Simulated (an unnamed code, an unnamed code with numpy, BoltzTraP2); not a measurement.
# BP: |S| of electrons against n = N_ionised, fitted and tested on a withheld row

System: BP, 2 B and 2 P in the cell, space group P6_3mc. Cell as run: a = 3.158, b = 3.158, c = 5.241 Å, angles 90.0, 90.0, 120.0°, 4 atoms. From the study “What limits the mobility in BP”.

Method: DFT LDA, scalar-relativistic, plane waves, PAW (unnamed code). Settings shared by all rows: cutoff 420 eV. The relaxation-time mobilities include in-scattering, computed again from the inputs after a first pass without it. Two models stand side by side: the polaron model dresses the carrier and counts polar modes alone, while the relaxation-time model keeps the bare mass and adds acoustic and impurity scattering, so their mobilities need not agree. Hellwarth's formula also reads low where kT is well under the phonon energy, by about 3kT/2ħω. These are closed-form models on parabolic, isotropic bands, good for trends.

Parabolic valleys; elastic rates added, polar scattering with in-scattering (Rode's ladder).

Results; the value marked ? is withheld:

| n = N_ionised (cm⁻³) | \|S\| of electrons (μV/K) |
| --- | --- |
| 1.000e15 | 976 |
| 1.000e16 | 801 |
| 1.000e17 | ? |
| 1.000e18 | 470 |
| 1.000e19 | 271 |
| 1.000e20 | 97 |

**Question.** What |S| of electrons should the row at n = N_ionised = 1.000e17 cm⁻³ hold? Fit a suitable law to the other rows.

**Law.** For a non-degenerate semiconductor the Seebeck coefficient moves by (k/e) ln 10 = 198 μV/K for each decade of carriers, a straight line in log10 n. Only rows with |S| over 200 μV/K (a picked bound, near the onset of degeneracy) and past any maximum of |S| are used. In symbols, S = c0 + c1 log10 n, with |S| of electrons in μV/K.

**Fit.** Least squares on 4 rows: the means are 17 for log10 n and 629.5 for the value; the sums about the means are Sxx = 10 and Sxy = -1741. So c1 = Sxy/Sxx = -174.1 and c0 = 629.5 − c1 × 17 = 3589.2.

| n = N_ionised (cm⁻³) | log10 n | computed | fit | computed − fit |
| --- | --- | --- | --- | --- |
| 1.000e15 | 15 | 976 | 977.7 | -1.7 |
| 1.000e16 | 16 | 801 | 803.6 | -2.6 |
| 1.000e18 | 18 | 470 | 455.4 | 14.6 |
| 1.000e19 | 19 | 271 | 281.3 | -10.3 |

The slope is -174 μV/K a decade, 88 % of the non-degenerate 198.

**Prediction.** At n = N_ionised = 1.000e17 cm⁻³, log10 n = 17, so the law predicts 629.5 μV/K. The computed value is 637 μV/K, 7.5 above the prediction (1.2 % of it). The row lies between fitted rows, so this is an interpolation. The miss is about equal to the rms residual of the fit, 9.1.

Wall times in the study that this comes from, which may hold more runs than are used here (LDA, BP, 4 atoms), all on 2 threads of Intel Xeon Platinum 8259CL at 2.50GHz (Skylake/Cascade Lake), shared host:

| program | run | k-mesh | cutoff | dense mesh | runs | wall time |
| --- | --- | --- | --- | --- | --- | --- |
| unnamed code | SCF | 6×6×4 | 420 eV | – | 1 | 4.6 s |
| unnamed code | cell relaxation | 12×12×6 | 420 eV | – | 2 | 4.7 to 14 s each |
| unnamed code | SCF, dense-mesh levels and bands, from a saved state | 12×12×6 | 420 eV | 24×24×12 | 1 | 11 s |
| unnamed code | SCF and states at listed k-points, from a saved state | 12×12×6 | 420 eV | – | 1 | 5.8 s |
| BoltzTraP2 | BoltzTraP2 interpolation and integration | – | – | 24×24×12 | 1 | 9.9 s |
| unnamed code | relaxation of atoms and states at listed k-points | 9×9×4 | 420 eV | – | 6 | 3.8 to 7.6 s each |
| unnamed code | SCF | 9×9×4 | 420 eV | – | 1 | 5.8 s |
| unnamed code | DFPT phonons | 12×12×6 | 420 eV | – | 1 | 61 s |

[Hosts, paths, dates, database ids (printed as entryN), source tags and the programs' standing remarks are cut or masked in the printed files.]
